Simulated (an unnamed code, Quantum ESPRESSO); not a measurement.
# K2S (Fm-3m): from Born charge to LO-TO splitting

Aim: work out the LO frequency and the static dielectric constant of K2S (Fm-3m) from one linear-response run, then check them.

Program: Quantum ESPRESSO 8.0 development, patched. Level of theory: DFT LDA, scalar-relativistic, plane waves, PseudoDojo norm-conserving pseudopotentials. Results are calculated unless marked as measured.

## (1) Set-up

Symmetry: Fm-3m, No. 225, cubic system. The conventional cell has a = 7.186 Å, b = 7.186 Å, c = 7.186 Å, α = 90.00°, β = 90.00°, γ = 90.00°. Nearest to K lie 4 S at 3.11 Å. Nearest to S lie 8 K at 3.11 Å. Farther neighbours and most contacts between anions are not listed.

Structure file:

```cif
data_structure
_symmetry_space_group_name_H-M 'Fm-3m'
_symmetry_Int_Tables_number 225
_cell_length_a 7.1861
_cell_length_b 7.1861
_cell_length_c 7.1861
_cell_angle_alpha 90.000
_cell_angle_beta 90.000
_cell_angle_gamma 90.000
_cell_volume 371.09
loop_
_atom_site_label
_atom_site_type_symbol
_atom_site_symmetry_multiplicity
_atom_site_Wyckoff_symbol
_atom_site_fract_x
_atom_site_fract_y
_atom_site_fract_z
_atom_site_occupancy
K1 K 8 c 0.75000 0.25000 0.75000 1
S1 S 4 a 0.00000 0.00000 0.00000 1
```

This is the cell after its relaxation at this level of theory, not the database cell from which that began.

## (2) What the response run gave

A linear-response run on the relaxed cell, with the response to an electric field; only its zone-centre results are used. Cutoff 64 Ry, k mesh 6×6×6.

Log:

```text
[banners, grids, parts of the stress and lines that vanish by symmetry left out]
Program PHONON v.8.0dev
     Dynamical matrices for q-points given in input
     (   1q-points):
[...]
Exchange-correlation= PW
                           (   1   4   0   0   0   0   0)
[...]
kinetic-energy cut-off    =      64.0000  Ry
     charge density cut-off    =     256.0000  Ry
     convergence threshold     =      1.0E-18
[...]
Exchange-correlation= PW
                           (   1   4   0   0   0   0   0)
[...]
q = (   0.0000000   0.0000000   0.0000000 )
     49 Sym.Ops. (with q -> -q+G )
     G cutoff = 1195.8048  (  43407 G-vectors)     FFT grid: ( 50, 50, 50)
     number of k points=    16
[...]
Mode symmetry, O_h (m-3m)  point group:
[...]
Dielectric constant
[...]
End of electric fields calculation
          Dielectric constant in cartesian axis
          (       3.241691790       0.000000000       0.000000000 )
          (       0.000000000       3.241691790      -0.000000000 )
          (       0.000000000      -0.000000000       3.241691790 )
          Effective charges (d Force / dE) in cartesian axis without acoustic sum rule applied (asr)
           atom    1  K     Mean Z*:        0.94867
      Ex  (        0.94867       -0.00000       -0.00000 )
      Ey  (       -0.00000        0.94867       -0.00000 )
      Ez  (       -0.00000       -0.00000        0.94867 )
           atom    2  K     Mean Z*:        0.94867
      Ex  (        0.94867        0.00000        0.00000 )
      Ey  (        0.00000        0.94867        0.00000 )
      Ez  (        0.00000        0.00000        0.94867 )
           atom    3  S     Mean Z*:       -1.89840
      Ex  (       -1.89840       -0.00000        0.00000 )
      Ey  (       -0.00000       -1.89840       -0.00000 )
      Ez  (        0.00000       -0.00000       -1.89840 )
          Effective charges Sum: Mean:       -0.00106
[...]
Effective charges (d Force / dE) in cartesian axis with asr applied:
           atom    1  K     Mean Z*:        0.94902
[...]
atom    2  K     Mean Z*:        0.94902
[...]
atom    3  S     Mean Z*:       -1.89805
[...]
Dielectric constant from finite-differences
          (       3.241824131      -0.000000000      -0.000000000 )
          (      -0.000000000       3.241824131      -0.000000000 )
          (      -0.000000000      -0.000000000       3.241824131 )
[...]
(       0.000000000      -0.000000000       0.000000000 )
          (      -0.000000000       0.000000000       0.000000000 )
[...]
(       0.000000000      -0.000000000       0.000000000 )
          (       0.000000000       0.000000000      -0.000000000 )
          (       0.000000000      -0.000000000       0.000000000 )
          (       0.000000000      -0.000000000       0.000000000 )
          (       0.000000000       0.000000000      -0.000000000 )
[...]
Representation #   1 modes #   1   2   3
[...]
End of self-consistent calculation
     Convergence has been achieved
     Representation #   2 modes #   4   5   6
[...]
End of self-consistent calculation
     Convergence has been achieved
     Representation #   3 modes #   7   8   9
[...]
End of self-consistent calculation
     Convergence has been achieved
[...]
Dielectric constant in cartesian axis
          (       3.241691790       0.000000000       0.000000000 )
          (       0.000000000       3.241691790      -0.000000000 )
          (       0.000000000      -0.000000000       3.241691790 )
          Effective charges (d Force / dE) in cartesian axis without acoustic sum rule applied (asr)
           atom    1  K     Mean Z*:        0.94867
      Ex  (        0.94867       -0.00000       -0.00000 )
      Ey  (       -0.00000        0.94867       -0.00000 )
      Ez  (       -0.00000       -0.00000        0.94867 )
           atom    2  K     Mean Z*:        0.94867
      Ex  (        0.94867        0.00000        0.00000 )
      Ey  (        0.00000        0.94867        0.00000 )
      Ez  (        0.00000        0.00000        0.94867 )
           atom    3  S     Mean Z*:       -1.89840
      Ex  (       -1.89840       -0.00000        0.00000 )
      Ey  (       -0.00000       -1.89840       -0.00000 )
      Ez  (        0.00000       -0.00000       -1.89840 )
          Effective charges Sum: Mean:       -0.00106
[...]
Effective charges (d Force / dE) in cartesian axis with asr applied:
           atom    1  K     Mean Z*:        0.94902
[...]
atom    2  K     Mean Z*:        0.94902
[...]
atom    3  S     Mean Z*:       -1.89805
[...]
q = (    0.000000000   0.000000000   0.000000000 )
[...]
freq (    1) =       0.022774 [THz] =       0.759670 [cm-1]
     freq (    2) =       0.022774 [THz] =       0.759670 [cm-1]
     freq (    3) =       0.022774 [THz] =       0.759670 [cm-1]
     freq (    4) =       4.015237 [THz] =     133.933895 [cm-1]
     freq (    5) =       4.015237 [THz] =     133.933895 [cm-1]
     freq (    6) =       4.015237 [THz] =     133.933895 [cm-1]
     freq (    7) =       5.457166 [THz] =     182.031469 [cm-1]
     freq (    8) =       5.457166 [THz] =     182.031469 [cm-1]
     freq (    9) =       5.457166 [THz] =     182.031469 [cm-1]
[...]
Mode symmetry, O_h (m-3m)  point group:
     freq (   1-   3) =          0.8  [cm-1]   --> T_1u G_15  G_4- I
     freq (   4-   6) =        133.9  [cm-1]   --> T_2g G_25' G_5+ R
     freq (   7-   9) =        182.0  [cm-1]   --> T_1u G_15  G_4- I

   JOB DONE.
```

```tsv
quantity	value
cell volume Ω (Å³)	92.771
mass of K (u)	39.098
mass of S (u)	32.060
Born charge of K, raw (e)	0.949
Born charge of S, raw (e)	-1.898
ε∞	3.242
ω(TO) after the sum rule (cm⁻¹)	182.0
```

## (3) The calculation

The charges must sum to zero over the cell; taking off their mean, 0.000 e, leaves Z* = -1.898 e on S. In the polar mode S moves against the two K, so the reduced mass is μ = 32.06 × 78.20 / 110.26 = 22.738 u.

A longitudinal wave builds up a field that adds to the restoring force: ω(LO)² = ω(TO)² + 4π Z*² / (μ Ω ε∞), in Hartree atomic units. With μ = 41448 electron masses and Ω = 626.05 bohr³ the second term is 5.3820e-07 Ha², or 25925 cm⁻² (1 Ha = 219474.6 cm⁻¹).

So ω(LO) = √(33135 + 25925) = 243.0 cm⁻¹, and by the Lyddane-Sachs-Teller relation ε₀ = ε∞ (ω(LO)/ω(TO))² = 5.78.

## (4) Check against the program

The analysis program adds the same non-analytic term to the full matrix, here for q along (1 0 0).

Log:

```text
[banners, grids, parts of the stress and lines that vanish by symmetry left out]
[banner, memory and clock lines left out]
Program DYNMAT v.8.0dev

     Reading Dynamical Matrix from file g.dyn
     ...Force constants read
     ...epsilon and Z* read
     ...Raman cross sections read

     Polarizability (A^3 units)
     multiply by 0.572334 for Clausius-Mossotti correction (not under assume_isolated = 'mt')
        16.549297    0.000000    0.000000
         0.000000   16.549297   -0.000000
         0.000000   -0.000000   16.549297

     IR activities are in (D/A)^2/amu units
     Raman activities are in A^4/amu units
     multiply Raman by 0.107300 for Clausius-Mossotti correction (not under assume_isolated = 'mt')

# mode   [cm-1]    [THz]      IR          Raman   depol.fact
    1     -0.00   -0.0000    0.0000         0.0000    0.6601
    2     -0.00   -0.0000    0.0000         0.0000    0.6763
[...]
8    182.03    5.4571    3.6554         0.0000    0.4804
    9    243.02    7.2856    3.6554         0.0000    0.5444

[end of the log left out, with the tail of the file of modes that dynmat.x writes under the same name]
```

ε₀ comes from the program's run without a direction of q.

```tsv
quantity	by hand	program
ω(LO) (cm⁻¹)	243.0	243.0
ε₀	5.78	5.78
```

## (5) Results

| Property | Result |
| --- | --- |
| TO mode | 182.0 cm⁻¹ |
| LO mode | 243.0 cm⁻¹ |
| static dielectric constant | 5.778 |

**Reading.** The LO mode of K2S (Fm-3m) lies at 243 cm⁻¹, 61 cm⁻¹ above the TO mode; the formula meets the program within 0.1 cm⁻¹, as it must for a cubic crystal with one polar mode. ω(LO)² − ω(TO)² goes with Z*²/ε∞: an error of 5 % in ε∞ would move the LO mode by 2.6 cm⁻¹, and semilocal functionals tend to overestimate ε∞. These are harmonic values at zero temperature, at the volume of this functional, for the structure held cubic; stability elsewhere in the zone is no part of this calculation.

Measured cost of this study's runs, whether or not they are used above (LDA, K2S, 3 atoms, k-mesh 6×6×6, cutoff 64 Ry), on shared hosts:

| program | run | hardware | runs | wall time |
| --- | --- | --- | --- | --- |
| Quantum ESPRESSO's pw.x | SCF | 4 MPI ranks of Arm Neoverse V1 | 1 | 11 s |
| Quantum ESPRESSO's ph.x | phonons by linear response | 4 MPI ranks of Arm Neoverse V1 | 1 | 10 min |
| Quantum ESPRESSO's dynmat.x | zone-centre modes, IR and Raman | 1 thread of Arm Neoverse V1 | 2 | 0.45 s each |

Each time is that of one step. Some steps read the files of earlier runs, which need not all be listed here.

[Host names and launcher messages were left out of these logs when they were recorded.]

[Logs are printed without paths, hosts, clocks, repeated set-up lines and the standing remarks that a program may print on its own settings, such as how far it seeks lower states.]

[Hosts, paths, dates, database ids (printed as entryN), source tags and the programs' standing remarks are cut or masked in the printed files.]
